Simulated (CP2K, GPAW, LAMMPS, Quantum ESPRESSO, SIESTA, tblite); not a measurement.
## CP2K on amorphous 59Ga2O3-41P2O5 (mol %) (128 atoms): settings against a plane-wave reference

Aim: run amorphous 59Ga2O3-41P2O5 (mol %) (128 atoms) in CP2K and see how near its forces come to a plane-wave reference.

Main program and level: CP2K 2026.2; the method is named at each step.

## 1. Starting point

The cell holds 128 atoms: 26 Ga, 18 P and 84 O. Its edges and angles: a = 11.545 Å, b = 11.545 Å, c = 11.545 Å, α = 90.0°, β = 90.0°, γ = 90.0°. 128 atoms (26 Fe, 18 P, 84 O) placed at random at 3.33 g/cm³, melted at 5000 K for 10 ps at fixed volume with the Morse and Coulomb pair potential with partial charges (Pedone, Malavasi, Menziani, Cormack and Segre, J. Phys. Chem. B 110, 11780 (2006)). Quenched from 5000 K to 300 K at 100 K/ps and fixed volume, held 10 ps at zero pressure, then minimised at fixed cell. Then Fe was replaced by Ga and the cell scaled by 1.005 (the potential has no terms for the new elements, so the cell is a start for a DFT relaxation).

The yardstick, on the same geometry:

| Quantity | Value |
| --- | --- |
| method | Kohn-Sham DFT, PBE, SSSP efficiency 1.3.0 pseudopotentials, plane waves (Quantum ESPRESSO 7.5); sssp-pbe-1.3.0-efficiency, cutoffs 70/560 Ry, Γ point |
| r.m.s. force component | 1.041 eV/Å |
| longest force | 3.749 eV/Å |
| pressure | 0.089 GPa |
| gap (highest filled to lowest empty level) | 1.536 eV |
| time | 62 min on 1 thread of Arm Neoverse V2, shared host |
| CPU time | 62 min |

## 2. PBE, DZVP-MOLOPT-SR, 800/50 Ry, diagonalisation

Method: Kohn-Sham DFT, PBE, GTH-PBE pseudopotentials, Gaussian and plane waves, DZVP-MOLOPT-SR-GTH, diagonalisation.

input.inp reads:

```
&GLOBAL
  PROJECT cell
  RUN_TYPE ENERGY_FORCE
  PRINT_LEVEL LOW
&END GLOBAL
&FORCE_EVAL
  METHOD QS
  STRESS_TENSOR ANALYTICAL
  &DFT
    BASIS_SET_FILE_NAME BASIS_MOLOPT
    POTENTIAL_FILE_NAME GTH_POTENTIALS
    &MGRID
      CUTOFF 800
      REL_CUTOFF 50
      NGRIDS 5
    &END MGRID
    &QS
      EPS_DEFAULT 1.0E-12
    &END QS
    &SCF
      SCF_GUESS ATOMIC
      EPS_SCF 5.0E-06
      MAX_SCF 200
      ADDED_MOS 16
      &DIAGONALIZATION
        ALGORITHM STANDARD
      &END DIAGONALIZATION
      &SMEAR ON
        METHOD FERMI_DIRAC
        ELECTRONIC_TEMPERATURE [K] 580
      &END SMEAR
      &MIXING
        METHOD BROYDEN_MIXING
        ALPHA 0.3
        NBROYDEN 12
      &END MIXING
      &PRINT
        &RESTART OFF
        &END RESTART
      &END PRINT
    &END SCF
    &XC
      &XC_FUNCTIONAL PBE
      &END XC_FUNCTIONAL
    &END XC
    &PRINT
      &MULLIKEN ON
      &END MULLIKEN
      &HIRSHFELD ON
        SHAPE_FUNCTION DENSITY
      &END HIRSHFELD
      &MO ON
        EIGENVALUES T
        OCCUPATION_NUMBERS T
        MO_INDEX_RANGE 455 478
        &EACH
          QS_SCF 0
        &END EACH
        ADD_LAST NUMERIC
      &END MO
    &END PRINT
  &END DFT
  &SUBSYS
    &CELL
      A 11.54471 0.00000 0.00000
      B 0.00000 11.54471 0.00000
      C 0.00000 0.00000 11.54471
    &END CELL
    &TOPOLOGY
      COORD_FILE_NAME structure.xyz
      COORD_FILE_FORMAT XYZ
    &END TOPOLOGY
    &KIND Ga
      BASIS_SET DZVP-MOLOPT-SR-GTH-q13
      POTENTIAL GTH-PBE-q13
    &END KIND
    &KIND P
      BASIS_SET DZVP-MOLOPT-SR-GTH-q5
      POTENTIAL GTH-PBE-q5
    &END KIND
    &KIND O
      BASIS_SET DZVP-MOLOPT-SR-GTH-q6
      POTENTIAL GTH-PBE-q6
    &END KIND
  &END SUBSYS
  &PRINT
    &FORCES ON
    &END FORCES
    &STRESS_TENSOR ON
    &END STRESS_TENSOR
  &END PRINT
&END FORCE_EVAL
```

structure.xyz reads:

```xyz
128

Ga 2.33157 9.30515 8.85930
Ga 10.33609 4.61523 2.39807
Ga 6.82823 1.30224 9.51261
Ga 7.77744 3.89195 10.90179
Ga 8.25631 5.20678 8.28876
Ga 6.90859 4.39576 3.23183
Ga 3.25238 0.29474 3.06581
Ga 5.09364 3.85443 8.70344
Ga 1.96399 2.95706 9.73311
Ga 4.39877 5.55843 3.72455
Ga 6.01364 6.11027 6.36137
Ga 11.52393 2.57378 5.56501
Ga 10.29707 2.24348 9.22849
Ga 10.88608 5.00879 10.62714
Ga 0.09490 4.70216 7.82177
Ga 8.00383 10.57103 2.22074
Ga 4.07967 7.94992 11.29996
Ga 7.53119 7.32523 2.83538
Ga 6.93699 10.29095 5.10311
Ga 10.53478 9.14988 2.02263
Ga 10.63776 7.97855 9.28206
Ga 5.90039 1.70596 3.49920
Ga 2.72478 7.30930 5.52426
Ga 11.24951 10.00626 7.48351
Ga 2.88479 4.30710 6.42798
Ga 4.37244 1.90950 0.15320
P 6.19108 10.53016 10.93399
P 5.16845 5.09076 0.71150
P 11.25782 6.43814 4.98882
P 8.69328 3.33469 5.57009
P 4.70874 1.58105 6.68785
P 1.91596 3.51398 3.36344
P 0.22789 11.12541 4.36852
P 4.62481 9.12979 7.06571
P 8.84740 0.71877 7.14964
P 2.65390 6.18854 8.80527
P 8.51688 2.03279 1.41123
P 4.63058 8.84671 3.05346
P 1.89610 0.70400 7.58418
P 2.05415 11.22573 0.11660
P 10.61929 10.92972 10.89463
P 8.23311 6.83354 11.09343
P 0.86689 6.98143 0.61222
P 8.90328 7.92452 6.40420
O 6.42174 3.15332 9.81554
O 2.49377 10.15300 10.65669
O 10.89901 5.99448 3.59929
O 3.23968 8.79037 6.49286
O 8.37534 5.48836 2.79578
O 4.33354 3.07459 6.77721
O 10.84810 10.07946 9.64537
O 0.68275 8.38157 8.23623
O 5.45234 9.23069 10.72700
O 11.23808 10.42972 3.12458
O 9.02808 0.68864 1.83376
O 5.02957 1.25860 5.24384
[... 68 atom lines left out ...]
O 10.83194 2.98200 7.46966
O 1.73482 11.31797 4.26912
O 2.35512 7.10485 0.44944
O 10.46251 5.93652 8.76359
```

Run with:

```console
$ OMP_NUM_THREADS=1 mpirun -np 4 cp2k.psmp -i input.inp > output.txt
```

Numbers of over 12 decimals in the logs are rounded to 6 here.

Log:

```text
CP2K| version string:                                       CP2K version 2026.2
 CP2K| Input file name                                                 input.inp
 GLOBAL| Basis set file name                                        BASIS_MOLOPT
 GLOBAL| Potential file name                                      GTH_POTENTIALS
 GLOBAL| Run type                                                   ENERGY_FORCE
 GLOBAL| Total number of message passing processes                             4
 GLOBAL| Number of threads for this process                                    1
 TOTAL NUMBERS AND MAXIMUM NUMBERS
  Total number of            - Atomic kinds:                                   3
                             - Atoms:                                        128
                             - Shell sets:                                   128
                             - Shells:                                       692
                             - Primitive Cartesian functions:                648
                             - Cartesian basis functions:                   2208
                             - Spherical basis functions:                   1976
  Maximum angular momentum of- Orbital basis functions:                        3
                             - Local part of the GTH pseudopotential:          2
                             - Non-local part of the GTH pseudopotential:      4
 SCF PARAMETERS         Density guess:                                    ATOMIC
                        max_scf:                                             200
                        eps_scf:                                        5.00E-06
                        added MOs                                        16    0
                        Mixing method:                            BROYDEN_MIXING
                                                charge density mixing in g-space
                        Smear method:                                FERMI_DIRAC
                        Electronic temperature [K]:                        580.0
                        Electronic temperature [a.u.]:                  1.84E-03
                        Accuracy threshold:                             1.00E-10
 Extrapolation method: initial_guess
 Number of electrons:                                                        932
 Number of occupied orbitals:                                                466
 Number of molecular orbitals:                                               482
 Number of orbital functions:                                               1976
 Number of independent orbital functions:                                   1976
 SCF WAVEFUNCTION OPTIMIZATION
  Step     Update method      Convergence         Total energy    Change
     1 NoMix/Diag. 0.30E+00     1.80788895     -3413.9666539047 -3.41E+03
     2 Broy./Diag. 0.30E+00     0.30281497     -3289.5426622320  1.24E+02
     3 Broy./Diag. 0.30E+00     0.12382766     -3388.6774902549 -9.91E+01
     4 Broy./Diag. 0.30E+00     0.04949214     -3410.8713075959 -2.22E+01
[...]
15 Broy./Diag. 0.30E+00     0.00000533     -3407.1129370873 -4.19E-04
    16 Broy./Diag. 0.30E+00     0.00000107     -3407.1130619563 -1.25E-04
  *** SCF run converged in    16 steps ***
  Electronic density on regular grids:       -931.9999999997        0.0000000003
  Core density on regular grids:              931.9999999994       -0.0000000006
  Total charge density on r-space grids:       -0.0000000003
  Total charge density g-space grids:          -0.0000000003
  Overlap energy of the core charge distribution:               4.50666e-06
  Self energy of the core charge distribution:              -6313.058742
  Core Hamiltonian energy:                                   1838.783169
  Hartree energy:                                            1664.468201
  Exchange-correlation energy:                               -597.305695
  Electronic entropic energy:                                  -8.65926e-08
  Fermi energy:                                                 0.154978
  Total energy:                                             -3407.113062
  Total energy (extrapolated to T->0):                      -3407.113062
 MO| EIGENVALUES AND OCCUPATION NUMBERS
 MO|
 MO|  Index      Eigenvalue [a.u.]        Eigenvalue [eV]             Occupation
 MO|    455               0.104033               2.830882               2.000000
 MO|    456               0.105468               2.869933               2.000000
 MO|    457               0.105871               2.880901               2.000000
[...]
MO|    477               0.266027               7.238971               0.000000
 MO|    478               0.268461               7.305183               0.000000
 MO| Sum:                                                             932.000000
 MO| E(Fermi):            0.154978 a.u.          4.217155 eV
 !-----------------------------------------------------------------------------!
                     Mulliken Population Analysis
 #  Atom  Element  Kind  Atomic population                           Net charge
       1     Ga       1         12.160526                              0.839474
       2     Ga       1         12.091123                              0.908877
       3     Ga       1         12.115284                              0.884716
[...]
127     O        3          6.384068                             -0.384068
     128     O        3          6.584152                             -0.584152
 # Total charge                            932.000000                 -0.000000
 !-----------------------------------------------------------------------------!
 !-----------------------------------------------------------------------------!
                           Hirshfeld Charges
  #Atom  Element  Kind  Ref Charge     Population                    Net charge
      1       Ga     1      13.000         12.418                         0.582
      2       Ga     1      13.000         12.338                         0.662
      3       Ga     1      13.000         12.407                         0.593
[...]
127       O      3       6.000          6.286                        -0.286
    128       O      3       6.000          6.305                        -0.305
  Total Charge                                                           -0.000
 !-----------------------------------------------------------------------------!
 ENERGY| Total FORCE_EVAL ( QS ) energy [hartree]          -3407.113030
 FORCES| Atomic forces [hartree/bohr]
 FORCES|   Atom     x               y               z               |f|
 FORCES|      1  2.88281670E-03  2.29253175E-03 -2.94625084E-03   4.71664372E-03
 FORCES|      2  3.04310926E-03 -4.63949353E-03  1.96885941E-02   2.04554675E-02
 FORCES|      3 -1.27880160E-02 -3.07378896E-02  1.20840659E-03   3.33138328E-02
[...]
FORCES|    127  2.63766198E-02 -2.17236854E-03  8.93049032E-03   2.79320410E-02
 FORCES|    128 -9.18232331E-04 -9.20558977E-03  7.02383083E-03   1.16155169E-02
 FORCES| Sum    -3.65277409E-03  6.36235465E-04  2.12543168E-03
 FORCES| Total atomic force                                       4.27375876E-03
 STRESS| Analytical stress tensor [bar]
 STRESS|                        x                   y                   z
 STRESS|      x        2.10350482264E+04   1.63552347208E+03   4.72458351340E+03
 STRESS|      y        1.63552347208E+03  -9.35809640669E+02   3.81170160592E+03
 STRESS|      z        4.72458351340E+03   3.81170160592E+03   1.24845208656E+04
 STRESS| 1/3 Trace                                             1.08612531504E+04
```

Hardware: 4 MPI ranks of Arm Neoverse V2, shared host.

Banners, paths, timers and routine set-up lines are dropped from the logs unmarked, and long logs keep their key lines alone; longer cuts are marked.

Against the reference:

* r.m.s. force component: 1.019 eV/Å
* r.m.s. difference of force components: 99.45 meV/Å
* longest difference of force vectors: 368.2 meV/Å
* force difference over r.m.s. force: 9.55 %
* slope of forces against the reference's: 0.9739
* correlation of force components: 0.9956
* gap (highest filled to lowest empty level): 1.447 eV
* gap difference: -0.0893 eV
* pressure: 1.086 GPa
* pressure difference: 0.9971 GPa

Length of the force difference by element (eV/Å):

```
element  atoms   mean  most
     Ga     26  0.091  0.24
      O     84   0.16  0.34
      P     18   0.23  0.37
```

Levels nearest the highest filled one (eV from it): -0.64, -0.61, -0.59, -0.54, -0.51, -0.47, -0.37, -0.29, -0.25, -0.05, -0.02, 0.00, 1.45, 2.50, 2.67, 2.92, 3.06, 3.22, 3.32, 3.37, 3.59, 3.63, 3.76, 3.83.

A closer look about Ga24, which has 6 bonded neighbours where the commonest count for Ga is 5: 10 atoms, nearest first, numbered in the order of the input, with positions taken from that point.

```
atom      x      y      z  distance (Å)  bonds  Hirshfeld charge (e)     Fx     Fy  Fz (eV/Å)
Ga24   0.00   0.00   0.00          0.00      6                  0.56   0.18   0.53      -1.43
 O88   0.14   0.21  -1.93          1.95      2                 -0.32  -0.16  -1.21       1.23
 O75  -1.02   1.73   0.01          2.01      2                 -0.27   0.89  -0.07       0.20
 O91  -1.57  -1.29  -0.03          2.04      3                 -0.24   0.59   0.99       1.33
O105   1.86   0.77   0.29          2.04      3                 -0.22   0.10  -2.07      -0.30
 O52   0.98  -1.62   0.75          2.04      3                 -0.32  -0.61   1.79      -0.28
 O51  -0.40   0.07   2.16          2.20      3                 -0.27  -0.33  -1.20      -1.31
Ga21  -0.61  -2.03   1.80          2.78      6                  0.54   0.46  -1.09       1.57
 Ga1   2.63  -0.70   1.38          3.05      5                  0.58   0.15   0.12      -0.15
 P39   2.19   2.24   0.10          3.14      4                  0.50  -1.79   2.69      -0.74
```

Forces lie 9.5 % from the reference's.

## 3. PBE, DZVP-MOLOPT-SR, 800/50 Ry, SIGN filter 1e-05, SCF 1e-06

Method: Kohn-Sham DFT, PBE, GTH-PBE pseudopotentials, Gaussian and plane waves, DZVP-MOLOPT-SR-GTH, linear-scaling purification of the density matrix.

input.inp reads:

```
&GLOBAL
  PROJECT cell
  RUN_TYPE ENERGY_FORCE
  PRINT_LEVEL LOW
&END GLOBAL
&FORCE_EVAL
  METHOD QS
  STRESS_TENSOR ANALYTICAL
  &DFT
    BASIS_SET_FILE_NAME BASIS_MOLOPT
    POTENTIAL_FILE_NAME GTH_POTENTIALS
    &MGRID
      CUTOFF 800
      REL_CUTOFF 50
      NGRIDS 5
    &END MGRID
    &QS
      EPS_DEFAULT 1.0E-10
      LS_SCF T
    &END QS
    &LS_SCF
      PURIFICATION_METHOD SIGN
      EPS_FILTER 1.0E-05
      EPS_SCF 1.0E-06
      MAX_SCF 60
      S_PRECONDITIONER ATOMIC
      MIXING_FRACTION 0.45
      REPORT_ALL_SPARSITIES F
    &END LS_SCF
    &XC
      &XC_FUNCTIONAL PBE
      &END XC_FUNCTIONAL
    &END XC
    &PRINT
      &MULLIKEN ON
      &END MULLIKEN
    &END PRINT
  &END DFT
  &SUBSYS
    &CELL
      A 11.54471 0.00000 0.00000
      B 0.00000 11.54471 0.00000
      C 0.00000 0.00000 11.54471
    &END CELL
    &COORD
      SCALED
      Ga 0.20196 0.80601 0.76739
      Ga 0.89531 0.39977 0.20772
      Ga 0.59146 0.11280 0.82398
      Ga 0.67368 0.33712 0.94431
      Ga 0.71516 0.45101 0.71797
      Ga 0.59842 0.38076 0.27994
      Ga 0.28172 0.02553 0.26556
      Ga 0.44121 0.33387 0.75389
      Ga 0.17012 0.25614 0.84308
      Ga 0.38102 0.48147 0.32262
      Ga 0.52090 0.52927 0.55102
      Ga 0.99820 0.22294 0.48204
      Ga 0.89193 0.19433 0.79937
      Ga 0.94295 0.43386 0.92052
      Ga 0.00822 0.40730 0.67752
      Ga 0.69329 0.91566 0.19236
      Ga 0.35338 0.68862 0.97880
      Ga 0.65235 0.63451 0.24560
      Ga 0.60088 0.89140 0.44203
      Ga 0.91252 0.79256 0.17520
[... 104 atom lines left out ...]
      O 0.93826 0.25830 0.64702
      O 0.15027 0.98036 0.36979
      O 0.20400 0.61542 0.03893
      O 0.90626 0.51422 0.75910
    &END COORD
    &KIND Ga
      BASIS_SET DZVP-MOLOPT-SR-GTH-q13
      POTENTIAL GTH-PBE-q13
    &END KIND
    &KIND P
      BASIS_SET DZVP-MOLOPT-SR-GTH-q5
      POTENTIAL GTH-PBE-q5
    &END KIND
    &KIND O
      BASIS_SET DZVP-MOLOPT-SR-GTH-q6
      POTENTIAL GTH-PBE-q6
    &END KIND
  &END SUBSYS
  &PRINT
    &FORCES ON
    &END FORCES
    &STRESS_TENSOR ON
    &END STRESS_TENSOR
  &END PRINT
&END FORCE_EVAL
```

Log:

```text
CP2K| version string:                                       CP2K version 2026.2
 CP2K| Input file name                                                 input.inp
 GLOBAL| Basis set file name                                        BASIS_MOLOPT
 GLOBAL| Potential file name                                      GTH_POTENTIALS
 GLOBAL| Run type                                                   ENERGY_FORCE
 GLOBAL| Total number of message passing processes                             4
 GLOBAL| Number of threads for this process                                    1
 TOTAL NUMBERS AND MAXIMUM NUMBERS
  Total number of            - Atomic kinds:                                   3
                             - Atoms:                                        128
[... lines left out ...]
 Re-scaling the density matrix to get the right number of electrons
[... lines left out ...]
 Density matrix:  iter, mu, trace error:  1  -0.100000000  -147.000030224
[... lines left out ...]
 Density matrix:  iter, mu, trace error:  2  -0.090000000  -133.997790190
[... lines left out ...]
 Density matrix:  iter, mu, trace error:  3  -0.070000000  -105.999122932
[... lines left out ...]
 Density matrix:  iter, mu, trace error:  1   0.170000000     0.000437407
[... lines left out ...]
 Density matrix:  iter, mu, trace error:  1   0.170000000     0.000114100
[... lines left out ...]
 SCF run converged in    10 steps.
 !-----------------------------------------------------------------------------!
                     Mulliken Population Analysis
 #  Atom  Element  Kind  Atomic population                           Net charge
       1     Ga       1         12.194994                              0.805006
       2     Ga       1         12.113189                              0.886811
       3     Ga       1         12.105596                              0.894404
[...]
127     O        3          6.378351                             -0.378351
     128     O        3          6.492637                             -0.492637
 # Total charge                            931.994315                  0.005685
 !-----------------------------------------------------------------------------!
 ENERGY| Total FORCE_EVAL ( QS ) energy [hartree]          -3407.028019
 FORCES| Atomic forces [hartree/bohr]
 FORCES|   Atom     x               y               z               |f|
 FORCES|      1 -1.43548628E-02 -8.88465184E-03 -7.12965129E-03   1.83256938E-02
 FORCES|      2 -2.51741679E-03  9.37180371E-04  2.00456861E-02   2.02248665E-02
 FORCES|      3 -1.37019610E-02 -2.67994556E-02  1.87161416E-04   3.00996608E-02
[...]
FORCES|    127  2.77398525E-02 -2.28015030E-03  8.49047006E-03   2.90995976E-02
 FORCES|    128  2.45845833E-03 -1.31193493E-02  7.94851722E-03   1.55351302E-02
 FORCES| Sum    -3.56052261E-03  7.70143910E-04  2.04481386E-03
 FORCES| Total atomic force                                       4.17752399E-03
 STRESS| Analytical stress tensor [bar]
 STRESS|                        x                   y                   z
 STRESS|      x        2.45574435839E+04   1.11021475477E+03   6.29186655928E+03
 STRESS|      y        1.11021475477E+03   9.96268131762E+03   7.41586355183E+03
 STRESS|      z        6.29186655928E+03   7.41586355183E+03   1.76851185118E+04
 STRESS| 1/3 Trace                                             1.74017478044E+04
```

Compared with the plane-wave run:

| Quantity | Value |
| --- | --- |
| r.m.s. force component | 1.068 eV/Å |
| r.m.s. difference of force components | 290.7 meV/Å |
| longest difference of force vectors | 2114 meV/Å |
| force difference over r.m.s. force | 27.91 % |
| slope of forces against the reference's | 0.9869 |
| correlation of force components | 0.9623 |
| pressure | 1.74 GPa |
| pressure difference | 1.651 GPa |
| energy less the same-level run's | 18.07 meV/atom |
| r.m.s. force difference from the same-level run | 271.1 meV/Å |

This run lies far from the reference in forces at the same functional.

Against the first run (9.5 %), the force difference from the reference is 28 % (10 SCF steps against 16).

(Part 1 of 3 ends here.)

[Also dropped from logs without a mark: logging warnings of Python, and SIESTA's first energy breakdown and zero terms.]

[Logs are printed without paths, hosts, clocks, repeated set-up lines and the standing remarks that a program may print on its own settings, such as how far it seeks lower states.]

[Hosts, paths, dates, database ids (printed as entryN), source tags and the programs' standing remarks are cut or masked in the printed files.]
